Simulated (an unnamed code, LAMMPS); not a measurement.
**Glassy 69SiO2-10CaO-10Na2O-10BaO (mol %) (81 atoms) in motion**

Aim: follow glassy 69SiO2-10CaO-10Na2O-10BaO (mol %) (81 atoms) for a short time with forces from DFT, then look at structure and electrons in the last frame.

Program: the unnamed code. Level of theory: Kohn-Sham DFT, PBEsol, PAW (set soft_2), plane waves. Results are calculated unless marked as measured.

## (1) Set-up

The cell holds 81 atoms: 20 Si, 3 Ca, 6 Na, 3 Ba and 49 O. Cell: a = 10.400 Å, b = 10.400 Å, c = 10.400 Å, α = 90.0°, β = 90.0°, γ = 90.0°. 81 atoms (20 Si, 3 Ca, 6 Na, 3 Ba, 49 O) placed at random at 2.8 g/cm³, melted at 4000 K for 10 ps at fixed volume with the Morse and Coulomb pair potential with partial charges (Pedone, Malavasi, Menziani, Cormack and Segre, J. Phys. Chem. B 110, 11780 (2006)). Quenched from 4000 K to 300 K at 8 K/ps and fixed volume, held 10 ps at zero pressure.

Limits known from the start: The quench rate of 8 K/ps far exceeds what a furnace or splat quench reaches, so expect more defects and frozen-in strain than in a real sample. The network of bonds at the start is that of the classical potential that made the cell, and needn't be the one that DFT or experiment would give. Sampling is at Γ alone, for a cell whose shortest periodic width is 10 Å. No spin–orbit coupling is included, so levels derived from the heavy atoms are approximate.

## (2) Making the structure

A classical potential supplies the starting structure, since it reaches far longer times than DFT.

This step: classical MD, Morse and Coulomb pair potential with partial charges (Pedone, Malavasi, Menziani, Cormack and Segre, J. Phys. Chem. B 110, 11780 (2006)) (LAMMPS 22 Jul 2025 - Update 4).

The input, in.lmp:

```
# melt-quench of Si20Ca3Na6Ba3O49
units metal
atom_style charge
boundary p p p
region box block 0 10.6132 0 10.6132 0 10.6132
create_box 5 box
mass 1 28.0850   # Si
mass 2 40.0780   # Ca
mass 3 22.9898   # Na
mass 4 137.3270   # Ba
mass 5 15.9990   # O
create_atoms 1 random 20 81878 NULL overlap 1.5 maxtry 2000
create_atoms 2 random 3 81885 NULL overlap 1.5 maxtry 2000
create_atoms 3 random 6 81892 NULL overlap 1.5 maxtry 2000
create_atoms 4 random 3 81899 NULL overlap 1.5 maxtry 2000
create_atoms 5 random 49 81906 NULL overlap 1.5 maxtry 2000
pair_style hybrid/overlay pedone 5.5 coul/long 8.0
pair_coeff * * coul/long
pair_coeff 1 5 pedone 0.340554 2.006700 2.100000 1   # Si-O
pair_coeff 2 5 pedone 0.030211 2.241334 2.923245 5   # Ca-O
pair_coeff 3 5 pedone 0.023363 1.763867 3.006315 5   # Na-O
pair_coeff 4 5 pedone 0.065011 1.547596 3.393410 5   # Ba-O
pair_coeff 5 5 pedone 0.042395 1.379316 3.618701 22   # O-O
set type 1 charge 2.4
set type 2 charge 1.2
set type 3 charge 0.6
set type 4 charge 1.2
set type 5 charge -1.2
kspace_style pppm 1.0e-4
neigh_modify delay 0 every 1 check yes
thermo_style custom step time temp pe press density
thermo_modify norm yes
timestep 0.002
thermo 100
# [... 15 lines left out ...]
fix md all nvt temp 4000 300 0.2
run 231250 post no
unfix md
thermo 1666
fix md all npt temp 300 300 0.2 iso 0 0 2
run 5000 post no
unfix md
write_dump all custom glass.dump id type xs ys zs modify sort id
```

Started as:

```console
$ lmp -in in.lmp -log none -nocite
```

Numbers of over 12 decimals in the logs are rounded to 6 here.

Output:

```text
LAMMPS (22 Jul 2025 - Update 4)
Created orthogonal box = (0 0 0) to (10.6132 10.6132 10.6132)
Created 20 atoms
Created 3 atoms
Created 6 atoms
Created 3 atoms
Created 49 atoms
PPPM initialization ...
  G vector (1/distance) = 0.38486479
  grid = 12 12 12
  estimated relative force accuracy = 4.8233843e-05
   Step          Time           Temp          PotEng         Press         Density
         0   0              0              2.8158867      730181.49      2.800003
        81   0.162          0             -14.472137     -34174.314      2.800003
Minimization stats:
[... 18 lines left out ...]
[... 1 line left out ...]
   Step          Time           Temp          PotEng         Press         Density
[... 12 lines left out ...]
   Step          Time           Temp          PotEng         Press         Density
[... 1 line left out ...]
    238238   476.476        274.57468     -14.594494     -471.5803       2.9678338
    239904   479.808        314.11128     -14.591673      7371.0502      2.9892444
    241570   483.14         277.21168     -14.5937        893.77247      3.0239715
    242250   484.5          312.07787     -14.595329     -2276.9144      2.9758177
```

## (3) Dynamics started at 300 K

Without a thermostat the total energy must stay constant, which tests forces and time step. The time step is 1.0 fs.

The input, input.yaml:

```yaml
crystal:
  lattice:
    - [10.39993, 0.0, 0.0]
    - [0.0, 10.39993, 0.0]
    - [0.0, 0.0, 10.39993]
  atoms:
    - { symbol: Si, position: [0.67104, 0.7607, 0.17296] }
    - { symbol: Si, position: [0.54943, 0.59924, 0.86875] }
    - { symbol: Si, position: [0.53176, 0.49592, 0.5924] }
    - { symbol: Si, position: [0.17683, 0.39796, 0.73828] }
    - { symbol: Si, position: [0.27039, 0.65924, 0.84203] }
    - { symbol: Si, position: [0.83558, 0.64651, 0.8007] }
    - { symbol: Si, position: [0.76122, 0.26318, 0.01639] }
    - { symbol: Si, position: [0.3186, 0.13245, 0.66541] }
    - { symbol: Si, position: [0.51622, 0.41968, 0.11017] }
    - { symbol: Si, position: [0.24449, 0.04, 0.94172] }
    - { symbol: Si, position: [0.24678, 0.4917, 0.4702] }
    - { symbol: Si, position: [0.0735, 0.93819, 0.15194] }
    - { symbol: Si, position: [0.85851, 0.80041, 0.53317] }
    - { symbol: Si, position: [0.98046, 0.40967, 0.16915] }
    - { symbol: Si, position: [0.89292, 0.3471, 0.7548] }
    - { symbol: Si, position: [0.25339, 0.27039, 0.12959] }
    - { symbol: Si, position: [0.58076, 0.77577, 0.47027] }
    - { symbol: Si, position: [0.50557, 0.95034, 0.02461] }
    - { symbol: Si, position: [0.80401, 0.04115, 0.20625] }
    - { symbol: Si, position: [0.04086, 0.67788, 0.02682] }
    - { symbol: Ca, position: [0.17223, 0.84473, 0.53416] }
    - { symbol: Ca, position: [0.35945, 0.96931, 0.32206] }
    - { symbol: Ca, position: [0.73309, 0.52714, 0.34654] }
    - { symbol: Na, position: [0.4431, 0.88382, 0.71806] }
    - { symbol: Na, position: [0.95314, 0.49276, 0.50602] }
    - { symbol: Na, position: [0.79278, 0.27433, 0.44005] }
    - { symbol: Na, position: [0.49682, 0.26143, 0.84735] }
    - { symbol: Na, position: [0.34102, 0.6534, 0.23308] }
    - { symbol: Na, position: [0.03651, 0.67528, 0.30614] }
    - { symbol: Ba, position: [0.71883, 0.06335, 0.68276] }
    - { symbol: Ba, position: [0.50869, 0.21059, 0.37836] }
    - { symbol: Ba, position: [0.06425, 0.17547, 0.41601] }
    - { symbol: O, position: [0.35916, 0.94399, 0.99691] }
    - { symbol: O, position: [0.85448, 0.74457, 0.68289] }
    - { symbol: O, position: [0.77992, 0.13021, 0.08276] }
    - { symbol: O, position: [0.71473, 0.85261, 0.51663] }
    - { symbol: O, position: [0.26755, 0.03984, 0.78786] }
    - { symbol: O, position: [0.75701, 0.64058, 0.14736] }
    - { symbol: O, position: [0.5163, 0.03452, 0.162] }
    - { symbol: O, position: [0.85224, 0.49526, 0.74697] }
    - { symbol: O, position: [0.96286, 0.02223, 0.21485] }
    - { symbol: O, position: [0.38482, 0.47495, 0.54259] }
    - { symbol: O, position: [0.20895, 0.7327, 0.73069] }
    - { symbol: O, position: [0.60126, 0.74749, 0.3129] }
    - { symbol: O, position: [0.75208, 0.89846, 0.17902] }
    - { symbol: O, position: [0.14798, 0.45747, 0.59517] }
    - { symbol: O, position: [0.51918, 0.52868, 0.00019] }
    - { symbol: O, position: [0.68979, 0.6599, 0.85121] }
    - { symbol: O, position: [0.19581, 0.69294, 0.97769] }
    - { symbol: O, position: [0.22518, 0.39894, 0.36174] }
    - { symbol: O, position: [0.58038, 0.64019, 0.53871] }
    - { symbol: O, position: [0.03688, 0.3558, 0.8065] }
    - { symbol: O, position: [0.22408, 0.63235, 0.4251] }
    - { symbol: O, position: [0.45966, 0.8576, 0.48886] }
    - { symbol: O, position: [0.12301, 0.99223, 0.01832] }
    - { symbol: O, position: [0.62838, 0.39753, 0.53304] }
    - { symbol: O, position: [0.46638, 0.14413, 0.64934] }
    - { symbol: O, position: [0.95069, 0.65056, 0.9024] }
    - { symbol: O, position: [0.02925, 0.55075, 0.11441] }
    - { symbol: O, position: [0.90239, 0.2771, 0.62104] }
    - { symbol: O, position: [0.85994, 0.35833, 0.07437] }
    - { symbol: O, position: [0.00831, 0.79791, 0.10611] }
    - { symbol: O, position: [0.75322, 0.10711, 0.32561] }
    - { symbol: O, position: [0.42462, 0.68619, 0.83608] }
    - { symbol: O, position: [0.37026, 0.36756, 0.11026] }
    - { symbol: O, position: [0.25353, 0.26607, 0.70218] }
    - { symbol: O, position: [0.95768, 0.91171, 0.52496] }
    - { symbol: O, position: [0.27498, 0.18384, 0.9875] }
    - { symbol: O, position: [0.08959, 0.30742, 0.13753] }
    - { symbol: O, position: [0.57155, 0.00788, 0.89915] }
    - { symbol: O, position: [0.2659, 0.16348, 0.22616] }
    - { symbol: O, position: [0.87322, 0.68366, 0.43676] }
    - { symbol: O, position: [0.54436, 0.48702, 0.75029] }
    - { symbol: O, position: [0.25129, 0.50086, 0.81819] }
    - { symbol: O, position: [0.27088, 0.07106, 0.53502] }
    - { symbol: O, position: [0.62017, 0.31671, 0.04291] }
    - { symbol: O, position: [0.55387, 0.44103, 0.25199] }
    - { symbol: O, position: [0.16528, 0.89853, 0.26732] }
    - { symbol: O, position: [0.56563, 0.80032, 0.06148] }
    - { symbol: O, position: [0.79523, 0.27145, 0.86035] }
    - { symbol: O, position: [0.9258, 0.41047, 0.30247] }
kpoints:
  mp_grid: { grid: [1, 1, 1] }
hamiltonian:
  xc: pbesol
scf:
  occupations: { method: fixed }
output:
  forces: true
md:
  timestep: 1.0
  n_steps: 261
  ensemble: nve
  temperature: 300
  initial_velocities: maxwell_boltzmann
  seed: 8821
```

Started as:

```console
$ dft run input.yaml --threads 4 --pin off --max-ram 8192MiB --backend cpu --events-out ev --progress --plain --runs-dir out
```

Output:

```text
Warning: md: disabling space-group detection — thermal motion breaks the input geometry's symmetry, so no spatial operation reduces the k-mesh or symmetrises the density; time reversal is kept, so that k and −k are solved as one point where they differ and the mesh holds both, and exact exchange and, on two spinor components, a DFT+U term hold to it where the run has them: [...]
Engine: dft, aarch64-unknown-linux-gnu
Pseudopotentials: kind: paw
Pseudopotential: Si, paw, valence charge 4, recommended cutoff 420 eV (normal), Si.paw
Pseudopotential: Ca, paw, valence charge 10, recommended cutoff 420 eV (normal), Ca.paw
Pseudopotential: Na, paw, valence charge 9, recommended cutoff 420 eV (normal), Na.paw
Pseudopotential: Ba, paw, valence charge 10, recommended cutoff 420 eV (normal), Ba.paw
Pseudopotential: O, paw, valence charge 6, recommended cutoff 420 eV (normal), O.paw
[... 3 lines on functional and potentials left out ...]
Crystal: 81 atoms, lattice volume = 1124.841 Å³
Basis set: ecut = 420 eV, 22119 PW (Γ), exchange–correlation on 144×144×144 points (8 copies of the dense FFT grid, shifted against one another)
Bands: 325, of which v1, the nominal top of the filled ones, is band 244 counted from 1 (243 counted from 0)
Symmetry: 1 space group operations
k-points: 1
[... 16 lines on functional and potentials left out ...]
Initial density: superposition of atomic densities (neutral atoms: chi_scale 0, normalization atom), corrected by the library's trained network
Initial wavefunctions: pseudopotential atomic-orbital guess
Functional: x = pbesol(κ = 0.804, μ = 0.123457), c = pbesol(β = 0.046)
SCF iter   1: F=—  HF=-71824.009253 eV  |F-HF|=—  |Δ(HF+E_count)|=         —  Δρ=1.15e-2  dr2=1.18e0  ethr=1.77e-3  ⟨swp⟩=7.0  Hψ=1146  notcnv=0  defer=79
preconditioner: auto → Resta (q_TF=auto, 2.374 Å⁻¹)  ε∞=3.1  [insulator: Δε(μ)=2.752 eV  Ē_g=16.620 eV  n_scr=250 (ndim 8)  ℏωp=23.8 eV  f_vac=0.109  ε∞_Penn≈3.1]
SCF iter   2: F=—  HF=-71823.695526 eV  |F-HF|=—  |Δ(HF+E_count)|=   3.14e-1  Δρ=2.32e-3  dr2=3.69e-2  ethr=2.41e-4  ⟨swp⟩=2.0  Hψ=507  notcnv=0  defer=79
SCF iter   3: F=—  HF=-71823.691966 eV  |F-HF|=—  |Δ(HF+E_count)|=   3.56e-3  Δρ=8.74e-4  dr2=8.53e-3  ethr=7.57e-6  ⟨swp⟩=3.0  Hψ=428  notcnv=0  defer=72
automatic band count: iteration 3 solves 318 bands in place of 325: the levels show a gap, and the empty bands left out lie too high to hold charge; the band table lists the bands solved (type scf.n_extra_bands for more)
SCF iter   4: F=—  HF=-71823.693395 eV  |F-HF|=—  |Δ(HF+E_count)|=   1.43e-3  Δρ=4.93e-4  dr2=2.65e-3  ethr=1.75e-6  ⟨swp⟩=3.0  Hψ=411  notcnv=0  defer=72
SCF iter   5: F=—  HF=-71823.693441 eV  |F-HF|=—  |Δ(HF+E_count)|=   4.67e-5  Δρ=1.01e-4  dr2=1.45e-4  ethr=5.43e-7  ⟨swp⟩=2.0  Hψ=411  notcnv=0  defer=72
SCF iter   6: F=—  HF=-71823.693581 eV  |F-HF|=—  |Δ(HF+E_count)|=   1.40e-4  Δρ=6.78e-5  dr2=4.44e-5  ethr=2.98e-8  ⟨swp⟩=2.0  Hψ=477  notcnv=0  defer=72
SCF iter   7: F=—  HF=-71823.695203 eV  |F-HF|=—  |Δ(HF+E_count)|=   1.62e-3  Δρ=1.83e-5  dr2=3.69e-6  ethr=9.10e-9  ⟨swp⟩=2.0  Hψ=542  notcnv=0  defer=72
SCF iter   8: F=—  HF=-71823.695207 eV  |F-HF|=—  |Δ(HF+E_count)|=   3.71e-6  Δρ=6.40e-6  dr2=4.83e-7  ethr=7.56e-10  ⟨swp⟩=2.0  Hψ=480  notcnv=0  defer=72
SCF iter   9: F=—  HF=-71823.695207 eV  |F-HF|=—  |Δ(HF+E_count)|=   5.11e-7  Δρ=3.45e-6  dr2=1.24e-7  ethr=1.66e-11  ⟨swp⟩=5.0  Hψ=987  notcnv=0
SCF iter  10: F=-71823.695207 eV  HF=-71823.695207 eV  |F-HF|=1.18e-8  |Δ(HF+E_count)|=   5.31e-8  Δρ=1.10e-6  dr2=1.48e-8  ethr=1.66e-11  ⟨swp⟩=4.0  Hψ=947  notcnv=0
SCF 1 converged in 10 iterations: F = -71823.695207 eV  dr2 = 1.48e-8
  greatest PAW one-centre occupation: 0.999 electrons in one spin orbital (limit 2), on the Na atom at site 25 (counted from 0), in its partial waves of l = 0
md step     0: t =     0.00 fs  T =   300.0 K  F+E_penalty+E_count = -71823.69520749 eV  E_kin = 3.102240 eV  conserved = -71820.59296751 eV  (10 SCF iters)
[... from here on, the SCF cycles and remarks between the steps are left out ...]
md step     1: t =     1.00 fs  T =   288.6 K  F+E_penalty+E_count = -71823.57517607 eV  E_kin = 2.983844 eV  conserved = -71820.59133187 eV  (8 SCF iters)
md step     2: t =     2.00 fs  T =   298.5 K  F+E_penalty+E_count = -71823.67902988 eV  E_kin = 3.086943 eV  conserved = -71820.59208675 eV  (8 SCF iters)
md step     3: t =     3.00 fs  T =   328.7 K  F+E_penalty+E_count = -71823.99445742 eV  E_kin = 3.399332 eV  conserved = -71820.59512560 eV  (8 SCF iters)
md step     4: t =     4.00 fs  T =   374.6 K  F+E_penalty+E_count = -71824.47299717 eV  E_kin = 3.873272 eV  conserved = -71820.59972554 eV  (8 SCF iters)
md step     5: t =     5.00 fs  T =   429.0 K  F+E_penalty+E_count = -71825.04109232 eV  E_kin = 4.436276 eV  conserved = -71820.60481618 eV  (4 SCF iters)
md step     6: t =     6.00 fs  T =   484.2 K  F+E_penalty+E_count = -71825.61648741 eV  E_kin = 5.007130 eV  conserved = -71820.60935705 eV  (4 SCF iters)
md step     7: t =     7.00 fs  T =   533.0 K  F+E_penalty+E_count = -71826.12441895 eV  E_kin = 5.511800 eV  conserved = -71820.61261922 eV  (4 SCF iters)
md step     8: t =     8.00 fs  T =   570.1 K  F+E_penalty+E_count = -71826.50937698 eV  E_kin = 5.895106 eV  conserved = -71820.61427135 eV  (4 SCF iters)
md step     9: t =     9.00 fs  T =   592.5 K  F+E_penalty+E_count = -71826.74084948 eV  E_kin = 6.126522 eV  conserved = -71820.61432797 eV  (3 SCF iters)
md step    10: t =    10.00 fs  T =   599.6 K  F+E_penalty+E_count = -71826.81363433 eV  E_kin = 6.200595 eV  conserved = -71820.61303923 eV  (9 SCF iters)
md step    11: t =    11.00 fs  T =   593.1 K  F+E_penalty+E_count = -71826.74430557 eV  E_kin = 6.133522 eV  conserved = -71820.61078316 eV  (4 SCF iters)
md step    12: t =    12.00 fs  T =   576.1 K  F+E_penalty+E_count = -71826.56549436 eV  E_kin = 5.957519 eV  conserved = -71820.60797544 eV  (4 SCF iters)
md step    13: t =    13.00 fs  T =   552.6 K  F+E_penalty+E_count = -71826.31929809 eV  E_kin = 5.714272 eV  conserved = -71820.60502630 eV  (4 SCF iters)
md step    14: t =    14.00 fs  T =   526.9 K  F+E_penalty+E_count = -71826.05075263 eV  E_kin = 5.448454 eV  conserved = -71820.60229893 eV  (4 SCF iters)
md step    15: t =    15.00 fs  T =   503.0 K  F+E_penalty+E_count = -71825.80197889 eV  E_kin = 5.201900 eV  conserved = -71820.60007902 eV  (4 SCF iters)
md step    16: t =    16.00 fs  T =   484.4 K  F+E_penalty+E_count = -71825.60739875 eV  E_kin = 5.008823 eV  conserved = -71820.59857589 eV  (4 SCF iters)
md step    17: t =    17.00 fs  T =   473.1 K  F+E_penalty+E_count = -71825.49027056 eV  E_kin = 4.892363 eV  conserved = -71820.59790788 eV  (3 SCF iters)
md step    18: t =    18.00 fs  T =   470.2 K  F+E_penalty+E_count = -71825.46074254 eV  E_kin = 4.862658 eV  conserved = -71820.59808503 eV  (4 SCF iters)
md step    19: t =    19.00 fs  T =   475.5 K  F+E_penalty+E_count = -71825.51558348 eV  E_kin = 4.916567 eV  conserved = -71820.59901604 eV  (3 SCF iters)
md step    20: t =    20.00 fs  T =   487.3 K  F+E_penalty+E_count = -71825.63963582 eV  E_kin = 5.039120 eV  conserved = -71820.60051618 eV  (8 SCF iters)
md step    21: t =    21.00 fs  T =   503.5 K  F+E_penalty+E_count = -71825.80878089 eV  E_kin = 5.206452 eV  conserved = -71820.60232907 eV  (4 SCF iters)
md step    22: t =    22.00 fs  T =   521.2 K  F+E_penalty+E_count = -71825.99392072 eV  E_kin = 5.389736 eV  conserved = -71820.60418434 eV  (4 SCF iters)
md step    23: t =    23.00 fs  T =   537.6 K  F+E_penalty+E_count = -71826.16530510 eV  E_kin = 5.559469 eV  conserved = -71820.60583602 eV  (4 SCF iters)
[...]
md step   254: t =   254.00 fs  T =   646.8 K  F+E_penalty+E_count = -71827.29602234 eV  E_kin = 6.688662 eV  conserved = -71820.60736055 eV  (4 SCF iters)
md step   255: t =   255.00 fs  T =   643.8 K  F+E_penalty+E_count = -71827.26510296 eV  E_kin = 6.657211 eV  conserved = -71820.60789161 eV  (4 SCF iters)
md step   256: t =   256.00 fs  T =   636.0 K  F+E_penalty+E_count = -71827.18507218 eV  E_kin = 6.577249 eV  conserved = -71820.60782284 eV  (4 SCF iters)
md step   257: t =   257.00 fs  T =   623.7 K  F+E_penalty+E_count = -71827.05698960 eV  E_kin = 6.449840 eV  conserved = -71820.60715002 eV  (3 SCF iters)
md step   258: t =   258.00 fs  T =   607.8 K  F+E_penalty+E_count = -71826.89103509 eV  E_kin = 6.284977 eV  conserved = -71820.60605779 eV  (4 SCF iters)
md step   259: t =   259.00 fs  T =   589.8 K  F+E_penalty+E_count = -71826.70374136 eV  E_kin = 6.098899 eV  conserved = -71820.60484271 eV  (4 SCF iters)
md step   260: t =   260.00 fs  T =   571.5 K  F+E_penalty+E_count = -71826.51355639 eV  E_kin = 5.909763 eV  conserved = -71820.60379367 eV  (8 SCF iters)
md step   261: t =   261.00 fs  T =   554.5 K  F+E_penalty+E_count = -71826.33656606 eV  E_kin = 5.733492 eV  conserved = -71820.60307411 eV  (8 SCF iters)
SCF converged after 8 iterations
Free energy (F): -71826.336566 eV
Harris-Foulkes:  -71826.336566 eV  (|F-HF|=4.62e-8)
Internal energy: -71826.336566 eV  (E = F + TS)
E sigma→0 (E₀):  -71826.336566 eV
Fermi energy:    4.414314 eV
--- Per-component energies (eV) ---
  E_band       = -3034.035248
  E_kinetic    = 11673.465562
  E_local      = -36043.344970  (includes V_loc(G=0)·N_el)
  E_nonlocal   = 3923.845188
  E_hartree    = 13293.983707
  E_xc         = -5849.469014
  E_vxc        = -6795.432827  (∫ρ·V_xc dr)
  E_paw        = -36933.053860  (= ΣΔE_a)
  E_vpaw       = -2380.655788  (= ΣTr[D̂ρ^β])
  E_aug_tail   = 0.123605  (compensation charges beyond the density's cutoff)
  E_ewald      = -21895.385949
  E_core_change = 3.499166  (= ΣΔE_core)
  E_smearing   = -0.000000  (= −TS)
  E_closure    = 0.000000  (closes the sum)
  Σ components = -71826.336566   (vs F -71826.336566, Δ=0.00e0)
--- Forces (eV/Å), atoms counted from 1 ---
  atom   1  Si     0.35346092    -1.55762774    -2.28372352
  atom   2  Si    -1.03292308    -2.44671205    -0.71290846
  atom   3  Si    -0.85376170    -1.82980566     1.55196762
  atom   4  Si    -0.03206224    -1.74857712     2.32818661
  atom   5  Si     2.15860619     0.77544438    -1.21400352
  atom   6  Si     1.67533653     0.60069057    -2.08223937
  atom   7  Si    -0.71729049    -0.45088232     2.56561601
  atom   8  Si    -0.78216268    -1.98694449     0.95344725
  atom   9  Si    -2.29460105    -0.38242531     0.57631457
  atom  10  Si     0.90969051     0.50999259    -2.84023973
  atom  11  Si    -0.24124326     1.52394378     4.71461308
  atom  12  Si     0.08637711     1.62184570     1.68558774
  atom  13  Si    -1.13808293    -0.91846194    -1.73110897
  atom  14  Si     3.15100104     0.17433339     2.52512665
[...]
atom  80  O     -0.48022700     0.35145888     0.90093775
  atom  81  O     -0.52511973    -0.44623242    -1.32901145
  max |Σ_I F_I| component: 9.07e-5 eV/Å
--- MD trajectory: 261 steps, t = 0.0 → 261.0 fs ---
  final state: T = 554.5 K   F+E_penalty+E_count = -71826.33656606 eV   E_kin = 5.733492 eV
  conserved energy: peak-to-peak 2.300e-2 eV (2.839e-4 eV/atom) over 261.0 fs
```

Run time: 30 min. Hardware: 4 threads of Arm Neoverse V1, shared host; peak memory 1.4 GiB; 1.8 h of CPU time.

In the SCF lines HF is the Harris–Foulkes energy and dr2 the Hartree energy of the density residual, in eV; the loop may stop once dr2 is under the threshold and the program's other checks hold. Hψ counts applications of the Hamiltonian.

The program notes that it switched symmetry off.

[end of part 1 of 2]

[Logs are printed without paths, hosts, clocks, repeated set-up lines and the standing remarks that a program may print on its own settings, such as how far it seeks lower states.]

[Hosts, paths, dates, database ids (printed as entryN), source tags and the programs' standing remarks are cut or masked in the printed files.]
